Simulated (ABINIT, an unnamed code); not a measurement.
# A GW chain in ABINIT: La2O3 (P-3m1)

Aim: the G0W0 gap of La2O3 (P-3m1) on PBE, step by step.

Method: PBE and many-body steps on it, plane waves, in ABINIT 10.8.3.

Most raw output is cut from this account.

### 1. The starting structure

Symmetry: P-3m1, No. 164, trigonal system. Conventional cell: a = 3.931 Å, b = 3.931 Å, c = 6.112 Å, α = 90.00°, β = 90.00°, γ = 120.00°. La has 7 O at 2.36 to 2.72 Å nearest. O has 4 La at 2.36 to 2.44 Å nearest. O has 6 La at 2.72 Å nearest. Farther neighbours and most contacts between anions are not listed.

Structure file:

```cif
data_structure
_symmetry_space_group_name_H-M 'P 1'
_symmetry_Int_Tables_number 1
_cell_length_a 3.9308
_cell_length_b 3.9308
_cell_length_c 6.1120
_cell_angle_alpha 90.000
_cell_angle_beta 90.000
_cell_angle_gamma 120.000
_cell_volume 81.78
loop_
_atom_site_label
_atom_site_type_symbol
_atom_site_fract_x
_atom_site_fract_y
_atom_site_fract_z
_atom_site_occupancy
La1 La 0.66667 0.33333 0.75376 1
La2 La 0.33333 0.66667 0.24624 1
O3 O 0.66667 0.33333 0.35411 1
O4 O 0.33333 0.66667 0.64589 1
O5 O 0.00000 0.00000 0.00000 1
```

The cell and positions are those that the Materials Project relaxed with its own functionals (PBE, PBE+U or r2SCAN), kept fixed. Spin-orbit coupling is left out unless a step names it.

### 2. Ground state

This step: ABINIT 10.8.3; DFT, PBE, plane waves, norm-conserving pseudopotentials.

The ground-state density comes first.

File run.abi:

```
acell 3*1.0 Angstrom
rprim 
  3.930777878010 -0.000000000002 0.000000000000
  -1.965388939003 3.404153498992 0.000000000000
  0.000000000000 0.000000000000 6.111953520000
ntypat 2
znucl 57 8
natom 5
typat 1 1 2 2 2
xred 
  0.666666666667 0.333333333333 0.753764320000
  0.333333333333 0.666666666667 0.246235680000
  0.666666666667 0.333333333333 0.354109350000
  0.333333333333 0.666666666667 0.645890650000
  -0.000000000000 -0.000000000000 0.000000000000
pp_dirpath "pseudos"
pseudos "La.upf, O.upf"
ecut 50
ngkpt 6 6 4
nshiftk 1
shiftk 0 0 0
kptopt 1
chksymbreak 0
nband 26
occopt 1
tolvrs 1e-10
nstep 60
prtwf 0
optforces 0
optstress 0
indata_prefix "in"
outdata_prefix "out"
tmpdata_prefix "tmp"
```

The run is started by

```sh
> OMP_NUM_THREADS=1 mpirun -n 8 abinit run.abi > log
```

The job ended after 46 s (8 MPI ranks of AMD EPYC 9R45, shared host; peak memory 1 GiB).

Numbers from this step:

```
total energy               : -3271.1377 eV
gap                        : 3.849 eV
k of the valence top       : 0.5, 0, 0.5
k of the conduction bottom : 0.5, 0, 0
least direct gap           : 3.982 eV
```

The gap is indirect, with the least direct gap 0.13 eV higher.

### 3. Empty states on the mesh, 3×3×2 mesh, 471 bands

The sums over transitions need many empty states on a uniform mesh; this step solves for them.

Changes to run.abi since step 2:

```diff
@@ -18,3 +18,3 @@
 ecut 50
-ngkpt 6 6 4
+ngkpt 3 3 2
 nshiftk 1
@@ -23,9 +23,10 @@
 chksymbreak 0
-nband 26
-occopt 1
-tolvrs 1e-10
+iscf -2
+irdden 1
+istwfk *1
+nband 471
+nbdbuf 42
+tolwfr 1e-09
 nstep 60
-prtwf 0
-optforces 0
-optstress 0
+prtvol 0
 indata_prefix "in"
```

The run is started by

```sh
> OMP_NUM_THREADS=1 mpirun -n 6 abinit run.abi > log
```

Elapsed: 4 min, on 6 MPI ranks; peak memory 1 GiB; 24 min of CPU time.

Numbers from this step:

```
gap                                                           : 3.940 eV
k of the valence top                                          : 0.3333, 0, 0.5
k of the conduction bottom                                    : 0.3333, 0.3333, 0
least direct gap                                              : 3.982 eV
k points computed                                             : 6
lowest point of the top converged band, above the valence top : 154.9610 eV
```

On this mesh the gap is 3.940 eV. The earlier step found 3.849 eV, so this mesh misses an edge.

### 4. Screening, 3×3×2 mesh, 429 bands, screening to 272.1 eV

The RPA dielectric matrix is built and inverted for each q.

This step: RPA screening on PBE, plane waves, norm-conserving pseudopotentials.

Changes to run.abi since step 3:

```diff
@@ -23,10 +23,11 @@
 chksymbreak 0
-iscf -2
-irdden 1
 istwfk *1
-nband 471
-nbdbuf 42
-tolwfr 1e-09
-nstep 60
-prtvol 0
+occopt 1
+irdwfk 1
+optdriver 3
+nband 429
+ecuteps 10
+inclvkb 2
+awtr 1
+symchi 1
 indata_prefix "in"
```

The run is started by

```sh
> OMP_NUM_THREADS=1 mpirun -n 8 abinit run.abi > log
```

Run time: 65 s. Hardware: 8 MPI ranks; peak memory 4.5 GiB; 8.6 min of CPU time.

This step gave:

- ε∞ with local fields, on this mesh, along the program's q direction: 4.553
- the same without local fields: 4.958
- plasma frequency: 25.97 eV
- plane waves in the screening matrix: 845

Local fields lower ε∞ by 8 %. On a Γ-centred mesh this coarse the value itself is usually too large, while a short band sum pulls it down.

### 5. Self-energy, 3×3×2 mesh, 429 bands, screening to 272.1 eV

The self-energy is evaluated for the states that the input lists, and the levels follow from it, in one-shot runs by the linearised quasiparticle equation.

This step: G0W0 on PBE, plane waves, norm-conserving pseudopotentials.

Changes to run.abi since step 4:

```diff
@@ -26,8 +26,19 @@
 irdwfk 1
-optdriver 3
+optdriver 4
 nband 429
+gwcalctyp 0
+ecutsigx 50
+symsigma 1
+nkptgw 3
+kptgw 
+  0.3333333333 0.0000000000 0.5000000000
+  0.3333333333 0.3333333333 0.0000000000
+  0.0000000000 0.0000000000 0.0000000000
+bdgw 
+  19 22
+  19 23
+  18 23
 ecuteps 10
-inclvkb 2
-awtr 1
-symchi 1
+irdscr 1
+ppmodel 1
 indata_prefix "in"
```

Wall time 2.1 min (8 MPI ranks); peak memory 5.3 GiB; 17 min of CPU time.

This step gave:

- G0W0 gap on the points computed: 5.146 eV
- starting gap on the mesh: 3.940 eV
- k of the valence top: 0.3333, 0, 0.5
- k of the conduction bottom: 0.3333, 0.3333, 0
- Z at the valence top: 0.766
- Z at the conduction bottom: 0.825
- least direct G0W0 gap on the computed points: 5.224 eV

The gap on the mesh goes from 3.94 eV to 5.15 eV, a correction of +1.21 eV. The start differs from the 3.85 eV found before because the two sample other k points.

Limits: finite bands, cutoff and mesh; no spin-orbit coupling; coarse k mesh. v1 is the top filled band, c1 the lowest empty one. Levels before and after the correction, in eV, zero at the valence-band top of each column:

```csv
,conduction bottom,valence top
Kohn-Sham,3.94,0.00
G0W0,5.15,0.00
```

```csv
,level,energy (eV)
Kohn-Sham,(0.333 0 0.5) v2,-0.253
Kohn-Sham,(0.333 0 0.5) v1,0.000
Kohn-Sham,(0.333 0 0.5) c1,4.466
Kohn-Sham,(0.333 0 0.5) c2,4.827
Kohn-Sham,(0.333 0.333 0) v2,-0.714
Kohn-Sham,(0.333 0.333 0) v1,-0.042
Kohn-Sham,(0.333 0.333 0) c1,3.940
Kohn-Sham,(0.333 0.333 0) c2-c3,4.784
G0W0,(0.333 0 0.5) v2,-0.282
G0W0,(0.333 0 0.5) v1,0.000
G0W0,(0.333 0 0.5) c1,6.841
G0W0,(0.333 0 0.5) c2,7.319
G0W0,(0.333 0.333 0) v2,-0.888
G0W0,(0.333 0.333 0) v1,-0.078
G0W0,(0.333 0.333 0) c1,5.146
G0W0,(0.333 0.333 0) c2-c3,7.447
```

### 6. Where the time went

Times are wall times on the hardware named with each run, good to a factor of about two.

```csv
step,time,share,memory (GiB)
ground state,46 s,10 %,1.0
empty states on the mesh,4 min,50 %,1
screening,65 s,13 %,4.5
self-energy,2.1 min,27 %,5.3
```

### 7. What came out

```yaml
pbe_gap: 3.85 eV, indirect
g0w0_gap_on_the_mesh: 5.15 eV
g0w0_gap_over_the_zone_rigid_shift: 5.05 eV
gw_settings: 3×3×2 mesh, 429 bands, screening to 272.1 eV, Godby-Needs plasmon pole
known_limits: not at the basis limit; no spin-orbit coupling; coarse k mesh
```

G0W0 moves the gap on the mesh from 3.94 eV to 5.15 eV (+1.21 eV), with Z of 0.77 and 0.82 at the edges. The mesh misses the band edges by 0.09 eV in all; a rigid shift gives 5.05 eV for the zone. Local fields lower the RPA ε∞ on this mesh from 4.96 to 4.55; a Γ-centred mesh this coarse tends to raise both, most where the direct gap is narrow, while a short band sum lowers them. Only 3 of the mesh's irreducible points were corrected, so a valley elsewhere could overtake. The dearest step here is «empty states on the mesh». Bands and cutoff are finite, so the gap is not at the basis limit. The miss can reach some tenths of an eV and take either sign; the mesh is an error of its own. In the G0W0 run levels were corrected at 3 k points alone, so a gap called «on the mesh» is the least over those, and an edge elsewhere would be missed. A denser mesh or path gives a starting gap of 3.85 eV: the GW mesh misses a band edge, so its gaps are not the fundamental one. The 3×3×2 mesh is coarse for this cell, which bears on the long-range parts of exchange and screening. The many-body steps are scalar-relativistic: spin-orbit coupling is not in them.

[Paths, hosts, dates, memory and timing lines, banners, echoed tables and standing remarks are left out of the program output.]

[Logs are printed without paths, hosts, clocks, repeated set-up lines and the standing remarks that a program may print on its own settings, such as how far it seeks lower states.]

[Runs of the session that timed out or met a known fault of the program may be left out.]

[Hosts, paths, dates, database ids (printed as entryN), source tags and the programs' standing remarks are cut or masked in the printed files.]

[G0W0 gaps are taken among the corrected bands and points alone; a level outside them can change the order at an edge.]

[Where the unnamed code stands beside ABINIT at settings called matched, ABINIT's density can come from a denser mesh and the files from another edition; pairs whose starting gaps differed by over 0.03 eV were left out, so agreement reads better than it is.]
